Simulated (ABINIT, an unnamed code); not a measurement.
# A GW run on Ba2SrWO6 (R-3) in ABINIT, with inputs changed, part 2 of 2

A base run on Ba2SrWO6 (R-3), then changed inputs.

ABINIT 10.8.3; PBEsol and many-body steps on it, plane waves. Known limits of the many-body steps: not at the basis limit; no spin-orbit coupling; coarse k mesh.

So far. Step 3 (Base): The gap on the mesh goes from 2.84 eV to 4.50 eV, a correction of +1.66 eV. Step 4 (No symmetry in the self-energy): Against G0W0 in ABINIT (2×2×2 mesh, 197 bands, screening to 141.5 eV, Godby-Needs plasmon pole), the gap moves by +0.000 eV.

## Step 5: Point off the mesh

Level of this step: G0W0 on PBEsol, plane waves, norm-conserving pseudopotentials (ABINIT).

run.abi reads:

```
acell 3*1.0 Angstrom
rprim 
  3.108866162398 1.794904715713 4.968253647208
  -3.108866162398 1.794904715713 4.968253647208
  0.000000000000 -3.589809431492 4.968253647184
ntypat 4
znucl 56 38 74 8
natom 10
typat 1 1 2 3 4 4 4 4 4 4
xred 
  0.746828000000 0.746828000000 0.746828000000
  0.253172000000 0.253172000000 0.253172000000
  0.000000000000 0.000000000000 0.000000000000
  0.500000000000 0.500000000000 0.500000000000
  0.782256000000 0.285898000000 0.660721000000
  0.714102000000 0.339279000000 0.217744000000
  0.285898000000 0.660721000000 0.782256000000
  0.660721000000 0.782256000000 0.285898000000
  0.339279000000 0.217744000000 0.714102000000
  0.217744000000 0.714102000000 0.339279000000
pp_dirpath "pseudos"
pseudos "Ba.upf, Sr.upf, W.upf, O.upf"
ecut 36
ngkpt 2 2 2
nshiftk 1
shiftk 0 0 0
kptopt 1
chksymbreak 0
istwfk *1
occopt 1
irdwfk 1
optdriver 4
nband 197
gwcalctyp 0
ecutsigx 36
symsigma 1
nkptgw 1
kptgw 
  0.137 0.291 0
bdgw 
  40 41
ecuteps 5.2
irdscr 1
ppmodel 1
indata_prefix "in"
outdata_prefix "out"
tmpdata_prefix "tmp"
```

Run with:

```console
OMP_NUM_THREADS=1 mpirun -n 8 abinit run.abi > log
```

What it wrote:

```text
.Version 10.8.3 of ABINIT. v10.8.2 released Aug 2026.

 Symmetries : space group R-3 (#148); Bravais hR (rhombohedral)
================================================================================
 Values of the parameters that define the memory need of the present run
     intxc =       0    ionmov =       0      iscf =       7    lmnmax =       8
     lnmax =       8     mgfft =      64  mpssoang =       4    mqgrid =    3001
     natom =      10  nloc_mem =       1    nspden =       1   nspinor =       1
    nsppol =       1      nsym =       6    n1xccc =    2501    ntypat =       4
    occopt =       1   xclevel =       2
-    mband =         197        mffmem =           1         mkmem =           1
       mpw =       11612          nfft =      262144          nkpt =           4
================================================================================
  Rough estimation (10% accuracy) of disk space for files :
================================================================================

--------------------------------------------------------------------------------
------------- Echo of variables that govern the present computation ------------
--------------------------------------------------------------------------------
 -outvars: echo values of preprocessed input variables --------
            acell      1.8897261259E+00  1.8897261259E+00  1.8897261259E+00 Bohr

             bdgw          40      41
      chksymbreak           0
             ecut      3.60000000E+01 Hartree
          ecuteps      5.20000000E+00 Hartree
         ecutsigx      3.60000000E+01 Hartree
          ecutwfn      3.60000000E+01 Hartree
-          fftalg         312
           irdscr           1
           irdwfk           1

              ixc     -116133
[...]
--- l  ekb(1:nproj) -->
[...]
pspatm: atomic psp has been read  and splines computed

- W Generated using ONCVPSP code by D. R. Hamann
- 74.00000  14.00000  180301                  znucl, zion, pspdat
12 -116133 3 -1 1396                          pspcod,pspxc,lmax,lloc,mmax
     nproj     2     2     2     2
  pspatm : epsatm=   11.51367016
         --- l  ekb(1:nproj) -->
[...]
pspatm: atomic psp has been read  and splines computed

- O Generated using ONCVPSP code by D. R. Hamann
-  8.00000   6.00000  180301                  znucl, zion, pspdat
12 -116133 2 -1 936                           pspcod,pspxc,lmax,lloc,mmax
     nproj     2     2     1     0
  pspatm : epsatm=    6.22910120
         --- l  ekb(1:nproj) -->
             0    6.050032    0.820363
             1   -4.739617   -1.153841
             2   -1.335834
 pspatm: atomic psp has been read  and splines computed

   9.12809224E+03                                ecore*ucvol(ha*bohr**3)
--------------------------------------------------------------------------------

 ==== K-mesh for the wavefunctions ====
 Number of points in the irreducible wedge :     4
 Reduced coordinates and weights :

     1)     0.00000000E+00  0.00000000E+00  0.00000000E+00       0.12500
     2)     5.00000000E-01  0.00000000E+00  0.00000000E+00       0.37500
     3)     5.00000000E-01  5.00000000E-01  0.00000000E+00       0.37500
     4)     5.00000000E-01  5.00000000E-01  5.00000000E-01       0.12500

 Together with  6 symmetry operations and time-reversal symmetry
 yields     8 points in the full Brillouin Zone.

--- !ERROR
message: |
    k-point [ 1.3700E-01,  2.9100E-01,  0.0000E+00]  not in the list of k points treated in the preparatory SCF run.
     Change kptgw, or shiftk of previous run.

--- !ERROR
message: |
    k-point [ 1.3700E-01,  2.9100E-01,  0.0000E+00]  not in the list of k points treated in the preparatory SCF run.
     Change kptgw, or shiftk of previous run.

--- from the log ---
k-point [ 1.3700E-01,  2.9100E-01,  0.0000E+00]  not in the list of k points treated in the preparatory SCF run.
     Change kptgw, or shiftk of previous run.
```

The run stopped with an error.

The program's words: k-point [ 1.3700E-01,  2.9100E-01,  0.0000E+00]  not in the list of k points treated in the preparatory SCF run. Change kptgw, or shiftk of previous run.

The fault put into this input: point off the mesh.

## Step 6: The runs together

```
                           run   mesh  bands  screening cutoff (eV)  DFT gap (eV)  gap on the mesh (eV)  direct (eV)  ε∞ used
                          base  2×2×2    197                  141.5         2.840                 4.500        4.500     4.53
no symmetry in the self-energy  2×2×2    197                  141.5         2.840                 4.500        4.500     4.53
```

## Step 7: Outcome

| Item | Value |
| --- | --- |
| base | 4.500 eV |
| no symmetry in the self-energy | 4.500 eV |
| known limits | not at the basis limit; no spin-orbit coupling; coarse k mesh |

No symmetry in the self-energy: no change against base (keys changed: symsigma). Bands and cutoff are finite, so the gap is not at the basis limit. The miss can reach some tenths of an eV and take either sign; the mesh is an error of its own. In the G0W0 runs levels were corrected at 2 k points alone, so a gap called «on the mesh» is the least over those, and an edge elsewhere would be missed. The 2×2×2 mesh is coarse for this cell, which bears on the long-range parts of exchange and screening. The many-body steps are scalar-relativistic: spin-orbit coupling is not in them.

[Paths, hosts, dates, memory and timing lines, banners, echoed tables and standing remarks are left out of the program output.]

[Logs are printed without paths, hosts, clocks, repeated set-up lines and the standing remarks that a program may print on its own settings, such as how far it seeks lower states.]

[Runs of the session that timed out or met a known fault of the program may be left out.]

[Hosts, paths, dates, database ids (printed as entryN), source tags and the programs' standing remarks are cut or masked in the printed files.]

[G0W0 gaps are taken among the corrected bands and points alone; a level outside them can change the order at an edge.]

[Where the unnamed code stands beside ABINIT at settings called matched, ABINIT's density can come from a denser mesh and the files from another edition; pairs whose starting gaps differed by over 0.03 eV were left out, so agreement reads better than it is.]
